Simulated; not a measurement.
# One crystal, many levels of theory: ZrTiO4 (P2_12_12)

Wanted: a ladder of band gaps for ZrTiO4 (P2_12_12), from density functionals to G0W0.

Main program and level: unnamed code; density functionals, hybrids and G0W0, plane waves, PAW.

Report form: the programs' logs are mostly left out.

In doubt: masses and optical values from hybrid runs of this build are listed as unsure (steps 8, 9), which bears on the screening that GW takes from such a start.

## Step 1: The structure

It takes space group P2_12_12 (No. 18, orthorhombic). The conventional cell has a = 4.743 Å, b = 5.104 Å, c = 5.651 Å, α = 90.00°, β = 90.00°, γ = 90.00°. Nearest to Zr lie 6 O at 2.03 to 2.21 Å. Nearest to Ti lie 6 O at 1.90 to 2.06 Å. O has 2 Ti at 1.90 to 2.02 Å and 1 Zr at 2.21 Å nearest. Nearest to O lie 2 Zr at 2.03 to 2.06 Å and 1 Ti at 2.06 Å. Farther neighbours and most contacts between anions are not listed.

The cell and positions are those that the Materials Project relaxed with its own functionals (PBE, PBE+U or r2SCAN), kept fixed. At the settings of the band run the largest force is still 0.14 eV/Å.

The logs state that the PAW files were generated under PBE.

## Step 2: LDA on the 6×4×4 mesh

Levels along a band path and on the mesh show where this functional puts the band edges.

This step: DFT, LDA, plane waves, PAW; PAW set soft_1.

input.yaml

```yaml
crystal:
  lattice:
    - [4.74274337, 0.0, 0.0]
    - [0.0, 5.10380047, 0.0]
    - [0.0, 0.0, 5.65073233]
  atoms:
    - { symbol: Zr, position: [0.0, 0.5, 0.42203222] }
    - { symbol: Zr, position: [0.5, 0.0, 0.57796778] }
    - { symbol: Ti, position: [0.0, 0.0, 0.07107427] }
    - { symbol: Ti, position: [0.5, 0.5, 0.92892573] }
    - { symbol: O, position: [0.73671485, 0.17688986, 0.87517424] }
    - { symbol: O, position: [0.76328515, 0.67688986, 0.12482576] }
    - { symbol: O, position: [0.23671485, 0.32311014, 0.12482576] }
    - { symbol: O, position: [0.26328515, 0.82311014, 0.87517424] }
    - { symbol: O, position: [0.28320287, 0.33981253, 0.64871139] }
    - { symbol: O, position: [0.21679713, 0.83981253, 0.35128861] }
    - { symbol: O, position: [0.78320287, 0.16018747, 0.35128861] }
    - { symbol: O, position: [0.71679713, 0.66018747, 0.64871139] }
kpoints:
  mp_grid: { grid: [6, 4, 4] }
  band_path:
    path:
      - [[0.0, 0.0, 0.0], [0.5, 0.0, 0.0], [0.5, 0.5, 0.0], [0.0, 0.5, 0.0], [0.0, 0.0, 0.0], [0.0, 0.0, 0.5], [0.5, 0.0, 0.5], [0.5, 0.5, 0.5], [0.0, 0.5, 0.5], [0.0, 0.0, 0.5]]
      - [[0.5, 0.0, 0.0], [0.5, 0.0, 0.5]]
      - [[0.0, 0.5, 0.0], [0.0, 0.5, 0.5]]
      - [[0.5, 0.5, 0.0], [0.5, 0.5, 0.5]]
    npoints: 10
hamiltonian:
  xc: lda
  pseudopotentials: { kind: paw, paw: { folder: soft_1 }, xc_functional: pbe }
scf:
  occupations: { method: fermi_dirac, width: 0.02 }
  n_extra_bands: 8
output:
  eigenvalues: true
  forces: true
  stress: true
  write_density: true
  write_potential: true
  elf: true
  volumetric_format: npy
```

Started as:

```bash
dft run input.yaml --threads 3 --pin off --max-ram 92160MiB --backend cuda --events-out ev --progress --plain --runs-dir out --devices 1 --max-vram 13GiB
```

The job ended after 15 s (1 × NVIDIA H100 80GB HBM3 (shared by 6 runs) with 3 threads of AMD EPYC 7R13 (Zen 3), shared host; peak memory 1.1 GiB).

This step gave:

```
pressure             : -8.333 GPa
filled bands         : 48
gap                  : 2.674 eV
valence top at       : Γ
conduction bottom at : Γ
least direct gap     : 2.674 eV
```

Over mesh and path the gap is 2.674 eV, direct, at k = Γ. The pressure in this cell is -8 GPa; the cell is kept.

## Step 3: LDA+SOC on the 6×4×4 mesh

This run has two-component orbitals with spin-orbit coupling.

This step: DFT, LDA with spin-orbit coupling, plane waves, PAW; PAW set soft_1.

input.yaml: that of step 2 with these lines changed.

```diff
@@ -22,13 +22,20 @@
     path:
-      - [[0.0, 0.0, 0.0], [0.5, 0.0, 0.0], [0.5, 0.5, 0.0], [0.0, 0.5, 0.0], [0.0, 0.0, 0.0], [0.0, 0.0, 0.5], [0.5, 0.0, 0.5], [0.5, 0.5, 0.5], [0.0, 0.5, 0.5], [0.0, 0.0, 0.5]]
-      - [[0.5, 0.0, 0.0], [0.5, 0.0, 0.5]]
-      - [[0.0, 0.5, 0.0], [0.0, 0.5, 0.5]]
-      - [[0.5, 0.5, 0.0], [0.5, 0.5, 0.5]]
-    npoints: 10
+      - [0.0, 0.0, 0.0]
+      - [0.5, 0.0, 0.0]
+      - [0.5, 0.5, 0.0]
+      - [0.0, 0.5, 0.0]
+      - [0.0, 0.0, 0.5]
+      - [0.5, 0.0, 0.5]
+      - [0.5, 0.5, 0.5]
+      - [0.0, 0.5, 0.5]
+    npoints: 1
 hamiltonian:
   xc: lda
-  pseudopotentials: { kind: paw, paw: { folder: soft_1 }, xc_functional: pbe }
+  pseudopotentials: { kind: paw_fr, paw: { folder: soft_1 }, xc_functional: pbe }
 scf:
-  occupations: { method: fermi_dirac, width: 0.02 }
-  n_extra_bands: 8
+  occupations: { method: fixed }
+  n_extra_bands: 16
+magnetization:
+  noncollinear: true
+  spin_orbit: true
 output:
@@ -37,5 +44 @@
   stress: true
-  write_density: true
-  write_potential: true
-  elf: true
-  volumetric_format: npy
```

Elapsed: 9 s, on 1 × NVIDIA H100 80GB HBM3 (shared by 6 runs) with 3 threads; peak memory 1.1 GiB.

This step gave:

```
pressure             : -8.340 GPa
gap                  : 2.674 eV
valence top at       : Γ
conduction bottom at : Γ
least direct gap     : 2.674 eV
```

Over mesh and listed points the gap is 2.674 eV, direct, at k = Γ. The pressure in this cell is -8 GPa; the cell is kept. LDA+SOC against LDA: 2.674 − 2.674 = +0.000 eV, with the same mesh, set of files (read in its fully relativistic form for the spin-orbit run) and cutoff, and both edges at the same k points. The spin-orbit run sees mesh and listed points alone, so its gap is an upper bound: the coupling can move an edge off these points, the more so as this crystal has no centre of inversion, and the change over the zone, its sign included where it is small, is not known.

## Step 4: r2SCAN on the 6×4×4 mesh

r2SCAN is a meta-GGA: it depends on the kinetic-energy density as well as on the density and its gradient.

This step: DFT, r2SCAN, plane waves, PAW; PAW set soft_1.

input.yaml: that of step 3 with these lines changed.

```diff
@@ -32,10 +32,7 @@
 hamiltonian:
-  xc: lda
-  pseudopotentials: { kind: paw_fr, paw: { folder: soft_1 }, xc_functional: pbe }
+  xc: r2scan
+  pseudopotentials: { kind: paw, paw: { folder: soft_1 } }
 scf:
   occupations: { method: fixed }
-  n_extra_bands: 16
-magnetization:
-  noncollinear: true
-  spin_orbit: true
+  n_extra_bands: 8
 output:
```

It took 10 s on 1 × NVIDIA H100 80GB HBM3 (shared by 6 runs) with 3 threads; peak memory 1.2 GiB.

This step gave:

```
pressure             : -0.6126 GPa
gap                  : 3.121 eV
valence top at       : Γ
conduction bottom at : Γ
least direct gap     : 3.121 eV
```

Over mesh and listed points the gap is 3.121 eV, direct, at k = Γ. r2SCAN against LDA: 3.121 − 2.674 = +0.447 eV. The runs also differ in plane-wave cutoff (420 eV and 500 eV), so how much of this comes from the functional alone is not known.

## Step 5: HSE06 on the 4×4×4 mesh

HSE06 mixes in a quarter of exact exchange at short range.

This step: DFT, HSE06, plane waves, PAW; PAW set soft_1.

input.yaml: that of step 4 with these lines changed.

```diff
@@ -19,3 +19,3 @@
 kpoints:
-  mp_grid: { grid: [6, 4, 4] }
+  mp_grid: { grid: [4, 4, 4] }
   band_path:
@@ -32,3 +32,3 @@
 hamiltonian:
-  xc: r2scan
+  xc: hse06
   pseudopotentials: { kind: paw, paw: { folder: soft_1 } }
@@ -39,3 +39,5 @@
   eigenvalues: true
-  forces: true
-  stress: true
+  write_density: true
+  write_potential: true
+  elf: true
+  volumetric_format: npy
```

It took 53 s on 1 × NVIDIA H100 80GB HBM3 (shared by 6 runs) with 3 threads; peak memory 1.9 GiB.

Numbers from this step:

* gap: 4.314 eV
* valence top at: Γ
* conduction bottom at: Γ
* least direct gap: 4.314 eV
* exact-exchange fraction: 0.25

Over mesh and listed points the gap is 4.314 eV, direct, at k = Γ. HSE06 against LDA: 4.314 − 2.674 = +1.640 eV. The runs also differ in mesh (6×4×4 and 4×4×4), so how much of this comes from the functional alone is not known.

## Step 6: PBE0 on the 4×4×4 mesh

PBE0 mixes in a quarter of exact exchange at all distances.

This step: DFT, PBE0, plane waves, PAW; PAW set soft_1.

input.yaml: that of step 5 with these lines changed.

```diff
@@ -32,3 +32,3 @@
 hamiltonian:
-  xc: hse06
+  xc: pbe0
   pseudopotentials: { kind: paw, paw: { folder: soft_1 } }
@@ -39,5 +39 @@
   eigenvalues: true
-  write_density: true
-  write_potential: true
-  elf: true
-  volumetric_format: npy
```

Wall time 2 min (1 × NVIDIA H100 80GB HBM3 (shared by 6 runs) with 3 threads); peak memory 1.9 GiB.

This step gave:

- gap: 5.068 eV
- valence top at: Γ
- conduction bottom at: Γ
- least direct gap: 5.068 eV
- exact-exchange fraction: 0.25

Over mesh and listed points the gap is 5.068 eV, direct, at k = Γ. PBE0 against HSE06: 5.068 − 4.314 = +0.754 eV, with the same mesh, files and cutoff, and both edges at the same k points.

## Step 7: G0W0@LDA, 4×4×4 mesh, 750 empty bands, screening to 180 eV, PAW set soft_1 files

G0W0 replaces the xc potential by a self-energy built once from the orbitals of the start. Levels are corrected in the window of bands that the input names, at points of the mesh.

This step: G0W0 on LDA, plane waves, PAW; PAW set soft_1.

input.yaml: that of step 6 with these lines changed.

```diff
@@ -20,20 +20,12 @@
   mp_grid: { grid: [4, 4, 4] }
-  band_path:
-    path:
-      - [0.0, 0.0, 0.0]
-      - [0.5, 0.0, 0.0]
-      - [0.5, 0.5, 0.0]
-      - [0.0, 0.5, 0.0]
-      - [0.0, 0.0, 0.5]
-      - [0.5, 0.0, 0.5]
-      - [0.5, 0.5, 0.5]
-      - [0.0, 0.5, 0.5]
-    npoints: 1
 hamiltonian:
-  xc: pbe0
-  pseudopotentials: { kind: paw, paw: { folder: soft_1 } }
+  xc: lda
+  pseudopotentials: { kind: paw, paw: { folder: soft_1 }, xc_functional: pbe }
 scf:
   occupations: { method: fixed }
-  n_extra_bands: 8
-output:
-  eigenvalues: true
+gw:
+  n_empty_bands: 750
+  ecut_chi: 180.0
+  qp_bands: [v4, c4]
+  qp_kpoints: band_edges
+  screening: { model: contour_deformation }
```

Elapsed: 2.8 min, on 1 × NVIDIA H100 80GB HBM3 (shared by 6 runs) with 3 threads; peak memory 4.5 GiB; 4.5 min of CPU time.

Numbers from this step:

```
bands summed                                    : 798
RPA ε∞ on this mesh (eigenvalues)               : 5.678, 6.317, 6.453
plane waves in the screening matrix             : 761
G0W0 gap over the corrected points              : 4.426 eV
k of the valence top                            : 0, 0, 0
k of the conduction bottom                      : 0, 0, 0
starting gap on the mesh                        : 2.674 eV
Z at the valence top                            : 0.7169
Z at the conduction bottom                      : 0.7155
least direct G0W0 gap over the corrected points : 4.426 eV
```

Over all 27 irreducible mesh points the G0W0 gap is 4.426 eV, direct, at k = Γ. The LDA gap of this run on the mesh is 2.674 eV. The two states that bound the G0W0 gap lie that far apart at the start, so the correction of the gap is 4.426 − 2.674 = +1.752 eV.

## Step 8: G0W0@HSE06, 4×4×4 mesh, 348 empty bands, screening to 108 eV, PAW set soft_1 files

This step: G0W0 on HSE06, plane waves, PAW; PAW set soft_1.

input.yaml: that of step 7 with these lines changed.

```diff
@@ -21,4 +21,4 @@
 hamiltonian:
-  xc: lda
-  pseudopotentials: { kind: paw, paw: { folder: soft_1 }, xc_functional: pbe }
+  xc: hse06
+  pseudopotentials: { kind: paw, paw: { folder: soft_1 } }
 scf:
@@ -26,4 +26,4 @@
 gw:
-  n_empty_bands: 750
-  ecut_chi: 180.0
+  n_empty_bands: 348
+  ecut_chi: 108
   qp_bands: [v4, c4]
```

The job ended after 4.9 min (1 × NVIDIA H100 80GB HBM3 (shared by 6 runs) with 3 threads; peak memory 3.1 GiB; 6.6 min of CPU time).

Numbers from this step:

* bands summed: 396
* RPA ε∞ on this mesh (eigenvalues): 4.213, 4.591, 4.604
* plane waves in the screening matrix: 353
* G0W0 gap over the corrected points: 4.715 eV
* k of the valence top: 0, 0, 0
* k of the conduction bottom: 0, 0, 0
* starting gap on the mesh: 4.315 eV
* Z at the valence top: 0.7672
* Z at the conduction bottom: 0.7617
* least direct G0W0 gap over the corrected points: 4.715 eV

Over 26 of 27 irreducible mesh points the G0W0 gap is 4.715 eV, direct, at k = Γ. The HSE06 gap of this run on the mesh is 4.315 eV. The two states that bound the G0W0 gap lie that far apart at the start, so the correction of the gap is 4.715 − 4.315 = +0.400 eV. G0W0@HSE06 against G0W0@LDA with 396 bands (a further run, in the table below): 4.715 − 4.408 = +0.307 eV, with the same mesh, files and cutoffs, and both edges at the same k points.

## Step 9: G0W0@PBE0, 4×4×4 mesh, 348 empty bands, screening to 108 eV, PAW set soft_1 files

This step: G0W0 on PBE0, plane waves, PAW; PAW set soft_1.

input.yaml: that of step 8 with these lines changed.

```diff
@@ -21,3 +21,3 @@
 hamiltonian:
-  xc: hse06
+  xc: pbe0
   pseudopotentials: { kind: paw, paw: { folder: soft_1 } }
```

Run time: 6.9 min. Hardware: 1 × NVIDIA H100 80GB HBM3 (shared by 6 runs) with 3 threads; peak memory 3.1 GiB.

This step gave:

* bands summed: 396
* RPA ε∞ on this mesh (eigenvalues): 3.958, 4.292, 4.293
* plane waves in the screening matrix: 353
* G0W0 gap over the corrected points: 5.000 eV
* k of the valence top: 0, 0, 0
* k of the conduction bottom: 0, 0, 0
* starting gap on the mesh: 5.068 eV
* Z at the valence top: 0.7807
* Z at the conduction bottom: 0.7756
* least direct G0W0 gap over the corrected points: 5.000 eV

Over 26 of 27 irreducible mesh points the G0W0 gap is 5.000 eV, direct, at k = Γ. The PBE0 gap of this run on the mesh is 5.068 eV. The two states that bound the G0W0 gap lie that far apart at the start, so the correction of the gap is 5.000 − 5.068 = −0.068 eV. G0W0@PBE0 against G0W0@HSE06 with 396 bands: 5.000 − 4.715 = +0.285 eV, with the same mesh, files and cutoffs, and both edges at the same k points.

## Step 10: Gap and time by level

Each gap is the least one over the points named; times are wall times on shared hosts, not benchmarks. A G0W0 time includes the run's own self-consistent start. Runs with listed points see these and the mesh alone, so an edge that moves elsewhere is missed. Rows marked * are further runs, not shown as steps, whose inputs differ from the G0W0 step on the same start in the columns given; solver thresholds can differ too. Rows marked ? have an edge level that the program doubts.

| level | mesh | files, cutoff | bands summed, screening | points | gap (eV) | valence top | conduction bottom | least direct gap (eV) | time |
| --- | --- | --- | --- | --- | --- | --- | --- | --- | --- |
| LDA | 6×4×4 | soft_1 PAW, 420 eV | - | mesh and path | 2.674 | Γ | Γ | 2.674 | 15 s |
| LDA+SOC | 6×4×4 | soft_1 PAW, 420 eV | - | mesh and listed points | 2.674 | Γ | Γ | 2.674 | 9 s |
| r2SCAN | 6×4×4 | soft_1 PAW, 500 eV | - | mesh and listed points | 3.121 | Γ | Γ | 3.121 | 10 s |
| HSE06 | 4×4×4 | soft_1 PAW, 420 eV | - | mesh and listed points | 4.314 | Γ | Γ | 4.314 | 53 s |
| PBE0 | 4×4×4 | soft_1 PAW, 420 eV | - | mesh and listed points | 5.068 | Γ | Γ | 5.068 | 2 min |
| G0W0@LDA*? | 4×4×4 | soft_1 PAW, 420 eV | 171, 54 eV | all 27 irreducible mesh points | 4.614 | Γ | Γ | 4.614 | 30 s |
| G0W0@LDA* | 4×4×4 | soft_1 PAW, 420 eV | 396, 108 eV | all 27 irreducible mesh points | 4.408 | Γ | Γ | 4.408 | 52 s |
| G0W0@LDA | 4×4×4 | soft_1 PAW, 420 eV | 798, 180 eV | all 27 irreducible mesh points | 4.426 | Γ | Γ | 4.426 | 2.8 min |
| G0W0@LDA* | 2×2×2 | soft_1 PAW, 420 eV | 396, 108 eV | all 8 irreducible mesh points | 4.410 | Γ | Γ | 4.410 | 15 s |
| G0W0@HSE06 | 4×4×4 | soft_1 PAW, 420 eV | 396, 108 eV | 26 of 27 irreducible mesh points | 4.715 | Γ | Γ | 4.715 | 4.9 min |
| G0W0@PBE0 | 4×4×4 | soft_1 PAW, 420 eV | 396, 108 eV | 26 of 27 irreducible mesh points | 5.000 | Γ | Γ | 5.000 | 6.9 min |

## Step 11: Summary of results

| Item | Value |
| --- | --- |
| LDA, over mesh and path | 2.674 eV |
| LDA+SOC, over mesh and listed points | 2.674 eV |
| r2SCAN, over mesh and listed points | 3.121 eV |
| HSE06, over mesh and listed points | 4.314 eV |
| PBE0, over mesh and listed points | 5.068 eV |
| G0W0@LDA (798 bands, 4×4×4), over all 27 irreducible mesh points | 4.426 eV |
| G0W0@HSE06, over 26 of 27 irreducible mesh points | 4.715 eV |
| G0W0@PBE0, over 26 of 27 irreducible mesh points | 5.000 eV |
| known limits | finite bands, screening cutoff and k mesh; no spin-orbit coupling in G0W0 |

In words: The rows run from 2.674 eV (LDA+SOC) to 5.068 eV (PBE0). They differ in mesh, plane-wave cutoff, bands and screening cutoff of G0W0 and the points over which the gap was sought as well as in level, so only pairs that share these are like for like. LDA+SOC against LDA: 2.674 − 2.674 = +0.000 eV, with the same mesh, set of files (read in its fully relativistic form for the spin-orbit run) and cutoff, and both edges at the same k points. The spin-orbit run sees mesh and listed points alone, so its gap is an upper bound: the coupling can move an edge off these points, the more so as this crystal has no centre of inversion, and the change over the zone, its sign included where it is small, is not known. PBE0 against HSE06: 5.068 − 4.314 = +0.754 eV, with the same mesh, files and cutoff, and both edges at the same k points. G0W0@HSE06 against G0W0@LDA with 396 bands: 4.715 − 4.408 = +0.307 eV, with the same mesh, files and cutoffs, and both edges at the same k points. G0W0@PBE0 against G0W0@HSE06 with 396 bands: 5.000 − 4.715 = +0.285 eV, with the same mesh, files and cutoffs, and both edges at the same k points. G0W0@LDA (798 bands, 4×4×4) moves the gap of its own start on the mesh by 4.426 − 2.674 = +1.752 eV, between the same two levels. Both edges that LDA shows over mesh and path lie at k points where levels were corrected. Levels at other points were not corrected, so a lower G0W0 gap elsewhere in the zone is not ruled out. G0W0@HSE06 moves the gap of its own start on the mesh by 4.715 − 4.315 = +0.400 eV, between the same two levels. Both edges that HSE06 shows over mesh and listed points lie at k points where levels were corrected. Levels at other points were not corrected, so a lower G0W0 gap elsewhere in the zone is not ruled out. G0W0@PBE0 moves the gap of its own start on the mesh by 5.000 − 5.068 = −0.068 eV, between the same two levels. Both edges that PBE0 shows over mesh and listed points lie at k points where levels were corrected. Levels at other points were not corrected, so a lower G0W0 gap elsewhere in the zone is not ruled out. What spin-orbit coupling does to the G0W0 levels was not computed, so no sum with the G0W0 gap is formed. For G0W0@LDA: from 171 bands and 54 eV to 798 bands and 180 eV the gap moves by 4.426 − 4.614 = −0.188 eV (rung by rung 4.614, 4.408, 4.426 eV); bands and screening cutoff rise together, so their parts are not told apart. An edge row is in doubt in the run with 171 bands, so no limit is drawn and it is not known. The other G0W0 rows are shown at one basis each (396 bands), so their distance from the limit is not known here. With the 2×2×2 mesh in place of the 4×4×4 mesh and all else as in the G0W0@LDA row with 396 bands, the gap differs by 4.410 − 4.408 = +0.002 eV, and that of the start by 2.662 − 2.674 = −0.012 eV. The G0W0 runs are scalar-relativistic. G0W0@LDA runs of this series with other atomic data on the same mesh, not shown as steps, give 4.414 eV (hard PAW, 930 eV, 396 bands, screening to 108 eV; the table's row with the same empty bands and screening cutoff has 4.408 eV); where bands and cutoffs differ too, the part of the files is not isolated.

[Paths, hosts, dates, memory and timing lines, banners, echoed tables and standing remarks are left out of the program output.]

[Logs are printed without paths, hosts, clocks, repeated set-up lines and the standing remarks that a program may print on its own settings, such as how far it seeks lower states.]

[Runs of the session that timed out or met a known fault of the program may be left out.]

[Cells called generated may have been cut or substituted from an entry of the Crystallography Open Database or the Materials Project.]

[Hosts, paths, dates, database ids (printed as entryN), source tags and the programs' standing remarks are cut or masked in the printed files.]

[Where an RPA ε∞ is given, it is that of the G0W0 mesh and is not shown converged in it. Names of k-points follow the symmetry that the program found, which can be lower than the space group named. Band edges on a path are those of the sampled points; other points can move an edge, and change direct to indirect where valleys lie close.]

[Hybrid gaps are those of their k-mesh and are not shown converged in it.]
